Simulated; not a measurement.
# Ionisation potential and electron affinity of Bi2Te2Se (layers cut from the bulk crystal)

How far do hybrids and GW move each band edge of Bi2Te2Se (layers cut from the bulk crystal) on an absolute scale?

Method: density functionals and G0W0, plane waves, PAW, Coulomb interaction cut off across the vacuum.

### 1. Starting point

The cell holds 5 atoms: 2 Te, 2 Bi and 1 Se. Cell: a = 4.271 Å, b = 4.271 Å, c = 37.700 Å, α = 90.0°, β = 90.0°, γ = 120.0°. It derives from Bi2Te2Se. Vacuum lies along c.

The structure was relaxed with PBE-D3(BJ). The runs that relaxed it are not among those shown. Spin-orbit coupling is left out unless a step names it. The Coulomb interaction is cut off across the vacuum.

### 2. PBE, 6×6×1 mesh

The cheap functional maps the bands first; the places of the edges decide which points the dearer methods must see.

This step: DFT, PBE, plane waves, PAW; PAW set soft_1.

input.yaml

```yaml
crystal:
  lattice:
    - [4.2708681807, 0.0, 0.0]
    - [-2.1354340904, 3.6986803407, 0.0]
    - [0.0, 0.0, 37.7]
  atoms:
    - { symbol: Te, position: [0.2195947973, 0.4391895927, 0.4036221036] }
    - { symbol: Bi, position: [0.5529281307, 0.1058562593, 0.4509186081] }
    - { symbol: Se, position: [0.886261464, 0.772522926, 0.5] }
    - { symbol: Bi, position: [0.2195947973, 0.4391895927, 0.5490813919] }
    - { symbol: Te, position: [0.5529281307, 0.1058562593, 0.5963778964] }
  periodic: [true, true, false]
kpoints:
  mp_grid: { grid: [6, 6, 1] }
  band_path:
    path:
      - [0, 0, 0]
      - [0.5, 0, 0]
      - [0.3333333333333, 0.3333333333333, 0]
      - [0, 0, 0]
    npoints: 10
hamiltonian:
  xc: pbe
  pseudopotentials: { kind: paw, paw: { folder: soft_1 } }
scf:
  occupations: { method: fermi_dirac, width: 0.02 }
  n_extra_bands: 5
output:
  eigenvalues: true
  write_density: true
  write_potential: true
  elf: true
  volumetric_format: npy
```

Command:

```
> dft run input.yaml --threads 4 --pin off --max-ram 17510MiB --backend cpu --events-out ev --progress --plain --runs-dir out
```

Numbers of over 12 decimals in the logs are rounded to 6 here.

Log:

```text
scf.n_extra_bands = 5 over 39 filled bands (N_el = 78.0): the run solves 44 bands
Engine: dft, x86_64-unknown-linux-gnu
Pseudopotentials: kind: paw
Pseudopotential: Te, paw, valence charge 16, recommended cutoff 420 eV (normal), soft_1/Te.paw
Pseudopotential: Bi, paw, valence charge 15, recommended cutoff 420 eV (normal), soft_1/Bi.paw
Pseudopotential: Se, paw, valence charge 16, recommended cutoff 420 eV (normal), soft_1/Se.paw
Functional definition: PBE
  parameter kappa = 0.804
  parameter beta = 0.066725
  exchange = pbe_x(kappa = kappa, mu = beta*pi^2/3)
  correlation = pbe_c(beta = beta)
Crystal: 5 atoms, lattice volume = 595.531 Å³
Basis set: ecut = 420 eV, 11639 PW (Γ)
Bands: 44, of which v1, the nominal top of the filled ones, is band 39 counted from 1 (38 counted from 0)
Symmetry: 12 space group operations
Space group: P-3m1 (ITA 164), of the structure as read, at distance tolerance 8.4e-5 Å
k-points: 7 of 36
Non-local potential: Te, projectors of the file, l = 0: 2, l = 1: 2, l = 2: 2, l = 3: 1
Non-local potential: Bi, projectors of the file, l = 0: 2, l = 1: 2, l = 2: 2, l = 3: 1
Non-local potential: Se, projectors of the file, l = 0: 2, l = 1: 2, l = 2: 3, l = 3: 1
PAW form: soft (Blöchl's): semilocal exchange-correlation on the pseudo side does not see the compensation charge
PAW one-centre angular grid: Te, 590 points (default); XC on 64 Gauss nodes
PAW one-centre angular grid: Bi, 590 points (default); XC on 64 Gauss nodes
PAW one-centre angular grid: Se, 590 points (default); XC on 64 Gauss nodes
Initial density: superposition of atomic densities (neutral atoms: chi_scale 0, normalization atom)
Initial wavefunctions: pseudopotential atomic-orbital guess
Functional: x = pbe(κ = 0.804, μ = 0.219515), c = pbe(β = 0.066725)
iter 1 solved again at ethr=2.54e-3 eV; its pass at ethr=3.10e-3 eV (dr2=1.98e0 eV) is discarded
SCF iter   1: F=—  HF=-44229.615862 eV  |F-HF|=—  |Δ(HF+E_count)|=         —  Δρ=1.22e-2  dr2=1.99e0  ethr=2.54e-3  ⟨swp⟩=1.0  Hψ=2130  notcnv=0
preconditioner: auto → Resta (q_TF=auto, 1.944 Å⁻¹)  ε∞=2.0  [insulator: Δε(μ)=1.370 eV  Ē_g=7.957 eV  σ=0.020 eV  W_gap=1.00  n_scr=88 (ndim 8)  ℏωp=8.1 eV  f_vac=0.704  D(μ)=0.00/eV (n_scr^D=0)  ε∞_Penn≈2.0  vacuum switching on, ρ_ref=4.6e-3 e/Å³]
SCF iter   2: F=—  HF=-44229.188842 eV  |F-HF|=—  |Δ(HF+E_count)|=   4.27e-1  Δρ=4.75e-3  dr2=5.32e-1  ethr=2.54e-3  ⟨swp⟩=4.0  Hψ=564  notcnv=0
SCF iter   3: F=—  HF=-44229.204319 eV  |F-HF|=—  |Δ(HF+E_count)|=   1.55e-2  Δρ=4.17e-3  dr2=7.00e-1  ethr=6.82e-4  ⟨swp⟩=4.0  Hψ=546  notcnv=0  defer=6
SCF iter   4: F=—  HF=-44229.138175 eV  |F-HF|=—  |Δ(HF+E_count)|=   6.61e-2  Δρ=1.97e-3  dr2=2.84e-2  ethr=6.82e-4  ⟨swp⟩=3.4  Hψ=459  notcnv=0  defer=6
SCF iter   5: F=—  HF=-44229.138863 eV  |F-HF|=—  |Δ(HF+E_count)|=   6.88e-4  Δρ=4.60e-4  dr2=9.67e-4  ethr=3.65e-5  ⟨swp⟩=3.3  Hψ=539  notcnv=0  defer=6
SCF iter   6: F=—  HF=-44229.139225 eV  |F-HF|=—  |Δ(HF+E_count)|=   3.63e-4  Δρ=1.06e-4  dr2=5.41e-5  ethr=1.24e-6  ⟨swp⟩=3.6  Hψ=654  notcnv=0  defer=6
SCF iter   7: F=—  HF=-44229.139114 eV  |F-HF|=—  |Δ(HF+E_count)|=   1.12e-4  Δρ=2.64e-5  dr2=4.21e-6  ethr=6.94e-8  ⟨swp⟩=3.1  Hψ=637  notcnv=0  defer=6
SCF iter   8: F=—  HF=-44229.139118 eV  |F-HF|=—  |Δ(HF+E_count)|=   4.54e-6  Δρ=5.69e-6  dr2=3.63e-7  ethr=5.40e-9  ⟨swp⟩=2.6  Hψ=466  notcnv=0  defer=6
SCF iter   9: F=-44229.139119 eV  HF=-44229.139119 eV  |F-HF|=1.99e-8  |Δ(HF+E_count)|=   3.19e-7  Δρ=1.76e-6  dr2=1.57e-8  ethr=1.28e-10  ⟨swp⟩=12.6  Hψ=1053  notcnv=0
SCF 1 converged in 9 iterations: F = -44229.139119 eV  dr2 = 1.57e-8
[...]
NSCF: frozen V_eff on 31 k-points
WARN: The output density's exchange-correlation potential varies sharply where the density is thin. Do not read a vacuum level from v_tot or v_xc, or from such a field of the output density. On a cell that repeats whose density bears no net charge and no dipole along the vacuum's axis use v_es (v_loc + v_h of the components); under efield.dipole_correction with no amplitude use v_es + v_field, which holds any externa [...]
SCF converged after 9 iterations
Free energy (F): -44229.139119 eV
Harris-Foulkes:  -44229.139119 eV  (|F-HF|=1.99e-8)
Internal energy: -44229.139119 eV  (E = F + TS)
E sigma→0 (E₀):  -44229.139119 eV
Fermi energy:    -4.981708 eV
--- Per-component energies (eV) ---
  E_band       = -2199.138587
  E_kinetic    = 958.540488
  E_local      = -231076.784401  (includes V_loc(G=0)·N_el)
  E_nonlocal   = 594.693406
  E_hartree    = 114722.488861
  E_xc         = -634.123429
  E_vxc        = -556.934485  (∫ρ·V_xc dr)
  E_paw        = -32795.313475  (= ΣΔE_a)
  E_vpaw       = -1563.636202  (= ΣTr[D̂ρ^β])
  E_aug_tail   = 0.000234  (compensation charges beyond the density's cutoff)
  E_ewald      = 104001.359198
  E_smearing   = -0.000000  (= −TS)
  E_closure    = -0.000000  (closes the sum)
  Σ components = -44229.139119   (vs F -44229.139119, Δ=0.00e0)
--- Band table (eV; the first three rows and the last of 7) ---
  k-point 0: bands = [... 35 lower, -6.0002, -5.7777, -5.7054, -5.7054, -4.4444, -3.5959, -3.5959, -2.8684, ... 1 higher]
  k-point 1: bands = [... 35 lower, -6.3461, -5.7884, -5.7660, -5.5552, -3.8540, -3.2190, -3.0781, -2.5325, ... 1 higher]
  k-point 2: bands = [... 35 lower, -6.9197, -6.4444, -5.9502, -5.7795, -3.8012, -2.9133, -2.7309, -2.0770, ... 1 higher]
  k-point 6: bands = [... 35 lower, -7.6010, -6.6950, -5.8539, -5.8539, -3.5076, -2.4497, -2.4497, -1.6098, ... 1 higher]
```

Elapsed: 5.7 s, on 4 threads of Intel Xeon 6975P-C (Granite Rapids), shared host; peak memory 1.1 GiB.

Reading the cycles: dr2 is the Hartree energy of the density residual (eV), the measure of convergence; HF is the Harris–Foulkes estimate of the energy, which meets the free energy F at convergence.

This step gave:

* filled bands: 39
* gap: 0.9327 eV
* valence top at: k = (0.067, 0.067, 0.000)
* conduction bottom at: Γ
* least direct gap: 1.250 eV
* cell height: 37.7 Å
* thickness between outer atoms: 7.267 Å
* ionisation potential (top face): 5.377 eV
* electron affinity (top face): 4.444 eV

The gap is indirect, with the least direct gap 0.32 eV higher.

Table of planar mean of the electrostatic potential energy by height above the sheet's middle:

```csv
height above the sheet's middle (Å),planar mean of the electrostatic potential energy (eV)
-7.5,-0.00104
-7.0,-0.00387
-6.5,-0.0152
-6.0,-0.0622
-5.5,-0.252
-5.0,-1.00
-4.5,-4.26
-4.0,-8.11
-3.5,-8.27
-3.0,-9.25
-2.5,-9.97
-2.0,-13.5
-1.5,-12.1
-1.0,-7.09
-0.5,-6.19
0.0,-5.33
0.5,-6.19
1.0,-7.09
1.5,-12.1
2.0,-13.5
2.5,-9.97
3.0,-9.25
3.5,-8.27
4.0,-8.11
4.5,-4.26
5.0,-1.00
5.5,-0.252
6.0,-0.0622
6.5,-0.0152
7.0,-0.00387
7.5,-0.00104
```

### 3. HSE06, 3×3×1 mesh

HSE06 mixes in a quarter of exact exchange at short range. Exchange couples all pairs of k points, which makes a full band path dear, so levels are read on the mesh and at chosen points.

This step: DFT, HSE06, plane waves, PAW; PAW set soft_1.

input.yaml

```yaml
crystal:
  lattice:
    - [4.2708681807, 0.0, 0.0]
    - [-2.1354340904, 3.6986803407, 0.0]
    - [0.0, 0.0, 37.7]
  atoms:
    - { symbol: Te, position: [0.2195947973, 0.4391895927, 0.4036221036] }
    - { symbol: Bi, position: [0.5529281307, 0.1058562593, 0.4509186081] }
    - { symbol: Se, position: [0.886261464, 0.772522926, 0.5] }
    - { symbol: Bi, position: [0.2195947973, 0.4391895927, 0.5490813919] }
    - { symbol: Te, position: [0.5529281307, 0.1058562593, 0.5963778964] }
  periodic: [true, true, false]
kpoints:
  mp_grid: { grid: [3, 3, 1] }
  band_path:
    path:
      - [0.0, 0.0, 0.0]
      - [0.5, 0.0, 0.0]
      - [0.3333333333, 0.3333333333, 0.0]
      - [0.0666666667, 0.0666666667, 0.0]
      - [0.05, 0.0, 0.0]
    npoints: 1
hamiltonian:
  xc: hse06
  pseudopotentials: { kind: paw, paw: { folder: soft_1 } }
scf:
  occupations: { method: fixed }
  n_extra_bands: 5
  convergence: { dr2_threshold: 1.0e-10 }
output:
  eigenvalues: true
```

Log:

```text
[...]
davidson cushion auto → on  (no smearing: the cushion is to keep the highest requested band from converging to the state above it; pin scf.eigensolver.cushion to override)
Crystal: 5 atoms, lattice volume = 595.531 Å³
Basis set: ecut = 420 eV, 11639 PW (Γ)
Bands: 44, of which v1, the nominal top of the filled ones, is band 39 counted from 1 (38 counted from 0)
Symmetry: 12 space group operations
[...]
k-points: 3 of 9
[...]
SCF iter   8: F=-44229.041504 eV  HF=-44229.041568 eV  |F-HF|=6.39e-5  |Δ(HF+E_count)|=   4.82e-5  Δρ=6.10e-5  dr2=6.97e-5  ethr=4.37e-7  ⟨swp⟩=2.0  Hψ=291  notcnv=0
SCF 1 stopped early in 8 iterations: F = -44229.041504 eV  dr2 = 6.97e-5
[...]
SCF 3 converged in 9 iterations: F = -44246.471258 eV  dr2 = 1.62e-11
hybrid outer 2: dexx = +1.033e-6 eV, tail = 3.31e-8 eV, Δε = 2.91e-3 eV (about 8.73e-5 eV left of the loop's levels)
NSCF: frozen V_eff on 5 k-points
hybrid SCF converged: 2 outer / 16 inner (+8 warm-up), last move |dexx| = 1.03e-6 eV, tail = 3.31e-8 eV
Stability not checked: this state was not tested for a lower state beside it, because the functional holds exact exchange (a hybrid, or Hartree-Fock), whose exchange loop this test does not read (fock_operator; see scf.lower_state_search)
Free energy (F): -44246.471258 eV
Frozen-core exchange: fock
[...]
Internal energy: -44246.471258 eV  (E = F + TS)
E sigma→0 (E₀):  -44246.471258 eV
Fermi energy:    -6.123996 eV
[...]
--- Band table (eV) ---
  k-point 0: bands = [... 35 lower, -6.4990, -6.2021, -6.2021, -6.1240, -4.3333, -3.5311, -3.5311, -2.6678, ... 1 higher]
  k-point 1: bands = [... 35 lower, -7.5008, -6.9973, -6.4840, -6.1732, -3.6895, -2.7880, -2.5732, -1.8342, ... 1 higher]
  k-point 2: bands = [... 35 lower, -8.2221, -7.2686, -6.3115, -6.3115, -3.3866, -2.2519, -2.2519, -1.3662, ... 1 higher]
  the weakly bound empty levels are not read free of the cell's end (exact_exchange)
```

Wall time 80 s (4 threads); peak memory 5.1 GiB.

This step gave:

* gap: 1.425 eV
* valence top at: k = (0.067, 0.067, 0.000)
* conduction bottom at: Γ
* least direct gap: 1.721 eV
* cell height: 37.7 Å
* thickness between outer atoms: 7.267 Å
* ionisation potential (top face): 5.758 eV
* electron affinity (top face): 4.333 eV
* exact-exchange fraction: 0.25

The gap stands +0.49 eV against PBE.

### 4. PBE0, 3×3×1 mesh

PBE0 differs from HSE06 by long-range exchange, so the pair shows what that tail is worth.

This step: DFT, PBE0, plane waves, PAW; PAW set soft_1.

input.yaml, as its differences from that of step 3:

```diff
@@ -23,3 +23,3 @@
 hamiltonian:
-  xc: hse06
+  xc: pbe0
   pseudopotentials: { kind: paw, paw: { folder: soft_1 } }
@@ -28,3 +28,2 @@
   n_extra_bands: 5
-  convergence: { dr2_threshold: 1.0e-10 }
 output:
```

Log:

```text
[...]
Crystal: 5 atoms, lattice volume = 595.531 Å³
Basis set: ecut = 420 eV, 11639 PW (Γ)
Bands: 44, of which v1, the nominal top of the filled ones, is band 39 counted from 1 (38 counted from 0)
Symmetry: 12 space group operations
[...]
k-points: 3 of 9
[...]
SCF iter   8: F=-44229.041289 eV  HF=-44229.041352 eV  |F-HF|=6.31e-5  |Δ(HF+E_count)|=   4.77e-5  Δρ=6.07e-5  dr2=6.89e-5  ethr=4.35e-7  ⟨swp⟩=2.0  Hψ=291  notcnv=0
[...]
Internal energy: -44238.484992 eV  (E = F + TS)
E sigma→0 (E₀):  -44238.484992 eV
Fermi energy:    -6.445132 eV
[...]
--- Band table (eV) ---
  k-point 0: bands = [... 35 lower, -6.8570, -6.5455, -6.5455, -6.4451, -4.0317, -3.2178, -3.2178, -2.3276, ... 1 higher]
  k-point 1: bands = [... 35 lower, -7.8736, -7.3406, -6.8239, -6.5007, -3.3799, -2.4651, -2.2489, -1.4850, ... 1 higher]
  k-point 2: bands = [... 35 lower, -8.6035, -7.6058, -6.6380, -6.6380, -3.0713, -1.9254, -1.9254, -1.0103, ... 1 higher]
  the weakly bound empty levels are not read free of the cell's end (exact_exchange)
[key lines of the parts left out:]
Free energy (F): -44238.484992 eV
```

It took 77 s on 4 threads; peak memory 5.1 GiB; 4.6 min of CPU time.

Numbers from this step:

| Item | Value |
| --- | --- |
| gap | 1.961 eV |
| valence top at | k = (0.067, 0.067, 0.000) |
| conduction bottom at | Γ |
| least direct gap | 2.292 eV |
| ionisation potential (top face) | 5.993 eV |
| electron affinity (top face) | 4.032 eV |

The gap stands +1.03 eV against PBE.

### 5. G0W0@PBE, 155 bands, 6×6×1 mesh

Now the one-shot GW correction: screening in the RPA, then the self-energy of the levels asked for. This step takes PAW set soft_1 files.

This step: G0W0 on PBE, plane waves, PAW; PAW set soft_1.

input.yaml, as its differences from that of step 4:

```diff
@@ -13,13 +13,5 @@
 kpoints:
-  mp_grid: { grid: [3, 3, 1] }
-  band_path:
-    path:
-      - [0.0, 0.0, 0.0]
-      - [0.5, 0.0, 0.0]
-      - [0.3333333333, 0.3333333333, 0.0]
-      - [0.0666666667, 0.0666666667, 0.0]
-      - [0.05, 0.0, 0.0]
-    npoints: 1
+  mp_grid: { grid: [6, 6, 1] }
 hamiltonian:
-  xc: pbe0
+  xc: pbe
   pseudopotentials: { kind: paw, paw: { folder: soft_1 } }
@@ -27,4 +19,7 @@
   occupations: { method: fixed }
-  n_extra_bands: 5
-output:
-  eigenvalues: true
+gw:
+  n_empty_bands: 116
+  ecut_chi: 19.5
+  qp_bands: [v2, c2]
+  qp_kpoints: band_edges
+  screening: { model: contour_deformation }
```

Log:

```text
[...]
Crystal: 5 atoms, lattice volume = 595.531 Å³
Basis set: ecut = 420 eV, 11639 PW (Γ)
Bands: 47, of which v1, the nominal top of the filled ones, is band 39 counted from 1 (38 counted from 0)
Symmetry: 12 space group operations
[...]
k-points: 7 of 36
[...]
1    41     -3.2191   -10.3989    -2.4136   -13.6101  0.7396    -2.3920    -2.4215  root
[...]
6    38     -5.8539   -15.5758     1.8415   -13.9827  0.7221    -5.6075    -5.6055  root
     6    39     -5.8539   -15.5758     1.8415   -13.9827  0.7221    -5.6075    -5.6055  root
     6    40     -3.5077    -9.1974    -2.5488   -12.4044  0.7429    -2.8318    -2.8494  root
     6    41     -2.4498    -9.8229    -2.8582   -13.4941  0.7273    -1.5985    -1.6368  root
[key lines of the parts left out:]
SCF converged after 9 iterations
Free energy (F): -44229.139119 eV
Fermi energy:    -5.555209 eV
```

The job ended after 42 s (4 threads; peak memory 1.5 GiB).

This step gave:

```yaml
bands_summed: 155
plane_waves_in_the_screening_matrix: 129
g0w0_gap_on_the_mesh: 1.454 eV
k_of_the_valence_top: 0, 0.1667, 0
k_of_the_conduction_bottom: 0, 0, 0
starting_gap_on_the_mesh: 1.111 eV
least_direct_g0w0_gap_on_the_computed_points: 1.653 eV
```

The gap on the mesh goes from 1.11 eV to 1.45 eV, a correction of +0.34 eV. Between the two edge states, bare exchange in place of the xc potential would open the gap by 4.40 eV, and correlation takes back 4.05 eV. The start differs from the 0.93 eV found before because this mesh misses an edge.

(Part 1 of 2 ends here.)

[Paths, hosts, dates, memory and timing lines, banners, echoed tables and standing remarks are left out of the program output.]

[Logs are printed without paths, hosts, clocks, repeated set-up lines and the standing remarks that a program may print on its own settings, such as how far it seeks lower states.]

[Runs of the session that timed out or met a known fault of the program may be left out.]

[Cells called generated may have been cut or substituted from an entry of the Crystallography Open Database or the Materials Project.]

[Hosts, paths, dates, database ids (printed as entryN), source tags and the programs' standing remarks are cut or masked in the printed files.]
